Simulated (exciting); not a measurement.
**Core excitons at the O K edge of Cu2O (Cuprite)**

Aim: the O K absorption edge of Cu2O (Cuprite) with the electron–hole interaction treated explicitly, and what each term of the kernel does.

Calculated with exciting sodium; X-ray absorption, core-level Bethe-Salpeter equation, exchange and statically screened direct term, Tamm-Dancoff, all-electron LAPW+lo LDA.

Report form: the programs' logs are mostly left out.

The database entry behind the starting cell differs from later determinations by our own check (0.1 to 0.3 % short, probably kX units), so it need not match the best structure at ambient conditions.

## 1. Set-up

Symmetry: Pn-3m, No. 224, cubic system. The conventional cell has a = 4.260 Å, b = 4.260 Å, c = 4.260 Å, α = 90.00°, β = 90.00°, γ = 90.00°. Cu has 2 O at 1.84 Å nearest. Nearest to O lie 4 Cu at 1.84 Å. Farther neighbours and most contacts between anions are not listed.

As a file:

```cif
data_structure
_symmetry_space_group_name_H-M 'P 1'
_symmetry_Int_Tables_number 1
_cell_length_a 4.2600
_cell_length_b 4.2600
_cell_length_c 4.2600
_cell_angle_alpha 90.000
_cell_angle_beta 90.000
_cell_angle_gamma 90.000
_cell_volume 77.31
loop_
_atom_site_label
_atom_site_type_symbol
_atom_site_fract_x
_atom_site_fract_y
_atom_site_fract_z
_atom_site_occupancy
Cu1 Cu 0.75000 0.25000 0.75000 1
Cu2 Cu 0.75000 0.75000 0.25000 1
Cu3 Cu 0.25000 0.75000 0.75000 1
Cu4 Cu 0.25000 0.25000 0.25000 1
O5 O 0.50000 0.50000 0.50000 1
O6 O 0.00000 0.00000 0.00000 1
```

Differences between curves are given as r.m.s. difference over r.m.s. height.

## 2. Ground state

The species files are the program's own, with muffin-tin radii set in the input.

The input, input.xml:

```
<input>
  <title>Cu2O</title>
  <structure speciespath="." autormt="false" epslat="1.0e-5">
    <crystal>
      <basevect>8.0502332894 0.0000000000 0.0000000000</basevect>
      <basevect>0.0000000000 8.0502332894 0.0000000000</basevect>
      <basevect>0.0000000000 0.0000000000 8.0502332894</basevect>
    </crystal>
    <species speciesfile="Cu.xml" rmt="1.960">
      <atom coord="0.7500000000 0.2500000000 0.7500000000"/>
      <atom coord="0.7500000000 0.7500000000 0.2500000000"/>
      <atom coord="0.2500000000 0.7500000000 0.7500000000"/>
      <atom coord="0.2500000000 0.2500000000 0.2500000000"/>
    </species>
    <species speciesfile="O.xml" rmt="1.421">
      <atom coord="0.5000000000 0.5000000000 0.5000000000"/>
      <atom coord="0.0000000000 0.0000000000 0.0000000000"/>
    </species>
  </structure>
  <groundstate do="fromscratch" xctype="LDA_PW" ngridk="4 4 4" rgkmax="7" gmaxvr="14" nempty="8" swidth="0.001" maxscl="100" epsengy="1e-5"/>
</input>
```

Launch:

```bash
> OMP_NUM_THREADS=1 mpirun -n 4 exciting
```

Wall time 1.9 min (4 MPI ranks of Arm Neoverse V1, shared host).

The mesh shows a gap of 0.54 eV. Core levels (Dirac, from the valence top):

```
atom  level  energy (eV)
  Cu  2s1/2      -1057.5
  Cu  2p1/2       -927.2
  Cu  2p3/2       -906.8
  Cu  3s1/2       -111.2
   O  1s1/2       -503.5
```

## 3. A richer basis for the empty states

Each species file gets more local orbitals, built from u and its energy derivative at 0.15 Ha and u at 0.9 Ha.

input.xml is that of step 2.

The input, SPECIES.xml, added lines:

```
<lo l="L">  <!-- L = 0, 1, 2 -->
  <wf matchingOrder="0" trialEnergy="0.1500" searchE="false"/>
  <wf matchingOrder="1" trialEnergy="0.1500" searchE="false"/>
  <wf matchingOrder="0" trialEnergy="0.9000" searchE="false"/>
</lo>
```

Launch:

```bash
> OMP_NUM_THREADS=1 mpirun -n 4 exciting
```

Elapsed: 2.1 min, on 4 MPI ranks.

Against the first ground state the total energy moves by -15 meV an atom and the gap by 0.00 eV.

## 4. Screening, kernels and BSE for O atom 5

The absorber has 4 Cu at 1.84 Å (tetrahedral, site symmetry -43m).

input.xml, as its differences from that of step 3:

```diff
@@ -19,3 +19,20 @@
   </structure>
-  <groundstate do="fromscratch" xctype="LDA_PW" ngridk="4 4 4" rgkmax="7" gmaxvr="14" nempty="8" swidth="0.001" maxscl="100" epsengy="1e-5"/>
+  <groundstate do="skip" xctype="LDA_PW" ngridk="4 4 4" rgkmax="7" gmaxvr="14" nempty="8" swidth="0.001" maxscl="100" epsengy="1e-5"/>
+  <xs xstype="BSE" ngridk="4 4 4" ngridq="4 4 4" vkloff="0.097 0.273 0.493" rgkmax="7" nempty="32" gqmax="3" lmaxapwwf="5" lmaxemat="2" broad="0.01654" tevout="true">
+    <energywindow intv="18.077 19.694" points="439"/>
+    <screening screentype="full" nempty="54"/>
+    <BSE xas="true" xasspecies="2" xasatom="1" xasedge="K" bsetype="singlet" nstlxas="1 28"/>
+    <qpointset>
+      <qpoint>0 0 0</qpoint>
+    </qpointset>
+    <plan>
+      <doonly task="xsgeneigvec"/>
+      <doonly task="writepmatxs"/>
+      <doonly task="scrgeneigvec"/>
+      <doonly task="scrwritepmat"/>
+      <doonly task="screen"/>
+      <doonly task="scrcoulint"/>
+      <doonly task="exccoulint"/>
+    </plan>
+  </xs>
 </input>
```

The input, input.xml for the last start (plan only):

```
  <plan>
    <doonly task="bse"/>
  </plan>
```

Launch:

```bash
> OMP_NUM_THREADS=1 mpirun -n 4 exciting
> OMP_NUM_THREADS=4 exciting
```

Elapsed: 24 min, on 4 MPI ranks.

Wall time by task: xsgeneigvec 44 s, writepmatxs 9.7 s, scrgeneigvec 42 s, scrwritepmat 8.1 s, screen 6.5 min, scrcoulint 7.9 min, exccoulint 7.2 min, bse 31 s.

The O K spectrum of O atom 5 (energy from the Kohn–Sham onset, core level to the lowest empty state found on the meshes used, 503.91 eV; the ground-state mesh sets it, and the shifted mesh has its lowest transition 0.18 eV above it; Im ε scaled to the maximum of the singlet run; cut below the end of the band set):

```
E (eV)  Im ε
  -3.5  0.02
  -3.0  0.03
  -2.5  0.03
  -2.0  0.04
  -1.5  0.06
  -1.0  0.10
  -0.5  0.18
   0.0  0.42
   0.5  0.86
   1.0  0.96
   1.5  0.75
   2.0  0.53
   2.5  0.40
   3.0  0.31
   3.5  0.26
   4.0  0.25
   4.5  0.20
   5.0  0.19
   5.5  0.19
   6.0  0.20
   6.5  0.23
   7.0  0.22
   7.5  0.20
   8.0  0.18
   8.5  0.17
   9.0  0.18
   9.5  0.22
  10.0  0.28
  10.5  0.31
  11.0  0.35
  11.5  0.37
  12.0  0.32
  12.5  0.28
  13.0  0.24
  13.5  0.21
  14.0  0.20
  14.5  0.19
  15.0  0.18
  15.5  0.16
  16.0  0.14
  16.5  0.12
  17.0  0.11
  17.5  0.11
  18.0  0.12
  18.5  0.12
  19.0  0.11
  19.5  0.12
```

Maxima (height): 0.8 eV (1.00), 6.7 eV (0.23) and 11.3 eV (0.38).

The Hamiltonian has 3584 rows. The lowest groups of eigenvalues and the brightest ones, on the scale above (the program counts from the shifted mesh's onset, 0.18 eV higher). Core spinors bring spin-forbidden partners, so dark means forbidden by spin or by symmetry, and the shifted mesh splits states that symmetry would keep together:

```
energy (eV)  states within 10 meV  relative strength
     -0.182                     2             0.0045
     -0.043                     2               0.12
      0.091                     2               0.20
      0.193                     2               0.12
      0.249                     2               0.43
      0.361                     2               0.16
      0.393                     1               0.74
      0.481                     2               0.44
      0.559                     2               0.53
      0.674                     1               0.80
      0.762                     2               0.61
      0.871                     4               0.55
      0.906                     1               1.00
```

## 5. Independent particles

input.xml, as its differences from that of step 4:

```diff
@@ -23,3 +23,3 @@
     <screening screentype="full" nempty="54"/>
-    <BSE xas="true" xasspecies="2" xasatom="1" xasedge="K" bsetype="singlet" nstlxas="1 28"/>
+    <BSE xas="true" xasspecies="2" xasatom="1" xasedge="K" bsetype="IP" nstlxas="1 28"/>
     <qpointset>
@@ -28,9 +28,3 @@
     <plan>
-      <doonly task="xsgeneigvec"/>
-      <doonly task="writepmatxs"/>
-      <doonly task="scrgeneigvec"/>
-      <doonly task="scrwritepmat"/>
-      <doonly task="screen"/>
-      <doonly task="scrcoulint"/>
-      <doonly task="exccoulint"/>
+      <doonly task="bse"/>
     </plan>
```

Launch:

```bash
> OMP_NUM_THREADS=4 exciting
```

The job ended after 1.5 s (4 threads).

Maxima (height): 2.3 eV (0.59), 7.2 eV (0.24), 12.1 eV (0.39) and 18.5 eV (0.18). The spectrum differs from the singlet run by 59 % r.m.s. Moving the earlier curve by +1.4 eV leaves 28 %. The highest maximum lies at 2.3 eV (0.59), against 0.8 eV (1.00).

## 6. Exchange alone

input.xml, as its differences from that of step 5:

```diff
@@ -23,3 +23,3 @@
     <screening screentype="full" nempty="54"/>
-    <BSE xas="true" xasspecies="2" xasatom="1" xasedge="K" bsetype="IP" nstlxas="1 28"/>
+    <BSE xas="true" xasspecies="2" xasatom="1" xasedge="K" bsetype="RPA" nstlxas="1 28"/>
     <qpointset>
```

Launch:

```bash
> OMP_NUM_THREADS=4 exciting
```

Wall time 26 s (4 threads).

Maxima (height): 2.4 eV (0.57), 7.2 eV (0.24), 12.1 eV (0.39) and 18.5 eV (0.18). The spectrum differs from the independent-particle run by 3 % r.m.s.

## 7. A changed run

In this try the input is made faulty on purpose, to show what that does.

input.xml, as its differences from that of step 6:

```diff
@@ -20,6 +20,6 @@
   <groundstate do="skip" xctype="LDA_PW" ngridk="4 4 4" rgkmax="7" gmaxvr="14" nempty="8" swidth="0.001" maxscl="100" epsengy="1e-5"/>
-  <xs xstype="BSE" ngridk="4 4 4" ngridq="4 4 4" vkloff="0.097 0.273 0.493" rgkmax="7" nempty="32" gqmax="3" lmaxapwwf="5" lmaxemat="2" broad="0.01654" tevout="true">
+  <xs xstype="BSE" ngridk="4 4 4" ngridq="4 4 4" vkloff="0.097 0.273 0.493" rgkmax="7" nempty="7" gqmax="3" lmaxapwwf="5" lmaxemat="2" broad="0.01654" tevout="true">
     <energywindow intv="18.077 19.694" points="439"/>
     <screening screentype="full" nempty="54"/>
-    <BSE xas="true" xasspecies="2" xasatom="1" xasedge="K" bsetype="RPA" nstlxas="1 28"/>
+    <BSE xas="true" xasspecies="2" xasatom="1" xasedge="K" bsetype="singlet" nstlxas="1 3"/>
     <qpointset>
@@ -28,3 +28,5 @@
     <plan>
-      <doonly task="bse"/>
+      <doonly task="writepmatxs"/>
+      <doonly task="scrcoulint"/>
+      <doonly task="exccoulint"/>
     </plan>
```

The input, input.xml for the last start (plan only):

```
  <plan>
    <doonly task="bse"/>
  </plan>
```

Launch:

```bash
> OMP_NUM_THREADS=1 mpirun -n 4 exciting
> OMP_NUM_THREADS=4 exciting
```

Elapsed: 3.1 min, on 4 MPI ranks.

Wall time by task: writepmatxs 8.8 s, scrcoulint 2.1 min, exccoulint 50 s, bse 0.82 s.

The input has a fault: far too few conduction bands in the BSE. The spectrum differs from the singlet run by 66 % r.m.s. The highest maximum lies at 0.9 eV (0.58), against 0.8 eV (1.00). Transitions to the missing bands are absent and can't mix into the lines that are left.

```
E (eV)  first run  this run
  -3.0       0.03      0.01
  -2.0       0.04      0.02
  -1.0       0.10      0.05
   0.0       0.42      0.21
   1.0       0.96      0.57
   2.0       0.53      0.34
   3.0       0.31      0.12
   4.0       0.25      0.03
   5.0       0.19      0.02
   6.0       0.20      0.01
   7.0       0.22      0.01
   8.0       0.18      0.00
   9.0       0.18      0.00
  10.0       0.28      0.00
  11.0       0.35      0.00
  12.0       0.32      0.00
  13.0       0.24      0.00
  14.0       0.20      0.00
  15.0       0.18      0.00
  16.0       0.14      0.00
  17.0       0.11      0.00
  18.0       0.12      0.00
  19.0       0.11      0.00
```

## 8. Coarser mesh

Changed against the first singlet run: k mesh from 4×4×4 to 2×2×2.

input.xml, as its differences from that of step 7:

```diff
@@ -20,6 +20,6 @@
   <groundstate do="skip" xctype="LDA_PW" ngridk="4 4 4" rgkmax="7" gmaxvr="14" nempty="8" swidth="0.001" maxscl="100" epsengy="1e-5"/>
-  <xs xstype="BSE" ngridk="4 4 4" ngridq="4 4 4" vkloff="0.097 0.273 0.493" rgkmax="7" nempty="7" gqmax="3" lmaxapwwf="5" lmaxemat="2" broad="0.01654" tevout="true">
+  <xs xstype="BSE" ngridk="2 2 2" ngridq="2 2 2" vkloff="0.097 0.273 0.493" rgkmax="7" nempty="32" gqmax="3" lmaxapwwf="5" lmaxemat="2" broad="0.01654" tevout="true">
     <energywindow intv="18.077 19.694" points="439"/>
     <screening screentype="full" nempty="54"/>
-    <BSE xas="true" xasspecies="2" xasatom="1" xasedge="K" bsetype="singlet" nstlxas="1 3"/>
+    <BSE xas="true" xasspecies="2" xasatom="1" xasedge="K" bsetype="singlet" nstlxas="1 28"/>
     <qpointset>
@@ -28,3 +28,7 @@
     <plan>
+      <doonly task="xsgeneigvec"/>
       <doonly task="writepmatxs"/>
+      <doonly task="scrgeneigvec"/>
+      <doonly task="scrwritepmat"/>
+      <doonly task="screen"/>
       <doonly task="scrcoulint"/>
```

The input, input.xml for the last start (plan only):

```
  <plan>
    <doonly task="bse"/>
  </plan>
```

Wall time 1.9 min (4 MPI ranks).

Wall time by task: xsgeneigvec 8.2 s, writepmatxs 4.3 s, scrgeneigvec 6.9 s, scrwritepmat 4.2 s, screen 21 s, scrcoulint 13 s, exccoulint 57 s, bse 0.69 s.

These settings are cheaper. The spectrum differs from the singlet run by 9 % r.m.s. The highest maximum lies at 0.8 eV (0.95), against 0.8 eV (1.00). The first bright state moves from -0.04 to -0.08 eV. The lowest bare transition of this run lies at 0.66 eV, against 0.18. A coarse mesh samples few band energies, and it inflates the long-range part of the attraction.

```
E (eV)  first run  this run
  -3.0       0.03      0.03
  -2.0       0.04      0.05
  -1.0       0.10      0.11
   0.0       0.42      0.49
   1.0       0.96      0.92
   2.0       0.53      0.52
   3.0       0.31      0.28
   4.0       0.25      0.28
   5.0       0.19      0.19
   6.0       0.20      0.18
   7.0       0.22      0.18
   8.0       0.18      0.21
   9.0       0.18      0.16
  10.0       0.28      0.26
  11.0       0.35      0.43
  12.0       0.32      0.28
  13.0       0.24      0.22
  14.0       0.20      0.19
  15.0       0.18      0.14
  16.0       0.14      0.16
  17.0       0.11      0.12
  18.0       0.12      0.13
  19.0       0.11      0.11
```

## 9. From independent particles to the full kernel

```
  level  curve passes 0.15 (eV)  highest maximum (eV)  its height
     IP                     0.6                   2.3        0.59
    RPA                     0.7                   2.4        0.57
singlet                    -0.6                   0.8        1.00
```

```
E (eV)    IP   RPA  singlet
  -3.0  0.01  0.01     0.03
  -2.0  0.02  0.02     0.04
  -1.0  0.03  0.03     0.10
   0.0  0.07  0.07     0.42
   1.0  0.25  0.23     0.96
   2.0  0.55  0.52     0.53
   3.0  0.54  0.53     0.31
   4.0  0.33  0.33     0.25
   5.0  0.24  0.24     0.19
   6.0  0.19  0.19     0.20
   7.0  0.23  0.23     0.22
   8.0  0.21  0.21     0.18
   9.0  0.16  0.16     0.18
  10.0  0.19  0.19     0.28
  11.0  0.26  0.26     0.35
  12.0  0.39  0.39     0.32
  13.0  0.37  0.37     0.24
  14.0  0.31  0.31     0.20
  15.0  0.29  0.30     0.18
  16.0  0.23  0.24     0.14
  17.0  0.18  0.19     0.11
  18.0  0.17  0.17     0.12
  19.0  0.16  0.17     0.11
```

## 10. Summary of results

```json
{
 "absorber and edge": "O K, atom 5",
 "surroundings": "4 Cu at 1.84 Å (tetrahedral, site symmetry -43m)",
 "first bright state": "-0.04 eV from the Kohn–Sham onset, on this mesh",
 "highest maximum": "0.8 eV",
 "cost of the BSE run": "24 min on 4 MPI ranks of Arm Neoverse V1, shared host; the last task ran on as many threads"
}
```

In words: Is a core exciton bound? Undecided on this mesh: the first bright state (over 5 % of the brightest) lies at -0.04 eV from the Kohn–Sham onset and at -0.22 eV from the lowest bare transition of its own mesh; weaker or dark states reach down to -0.18 eV. Exchange alone changes the independent-particle spectrum by 3 % r.m.s. A mesh of 64 points doesn't converge binding energies, and fine structure above the first lines is partly noise of the mesh. The kernel cutoff is low for a compact core orbital, so the effect of exchange is a lower bound. The zero comes from the unshifted 4×4×4 ground-state mesh; it is exact only where the band minimum lies on that mesh. The Kohn–Sham onset, 504 eV, is no photon energy: the scale needs a rigid shift. Bands and screening come from semilocal DFT, whose small gap overscreens. Vibrations and energy-dependent lifetimes are left out. The structure is a published determination, not relaxed.

[Logs are printed without paths, hosts, clocks, repeated set-up lines and the standing remarks that a program may print on its own settings, such as how far it seeks lower states.]

[Hosts, paths, dates, database ids (printed as entryN), source tags and the programs' standing remarks are cut or masked in the printed files.]
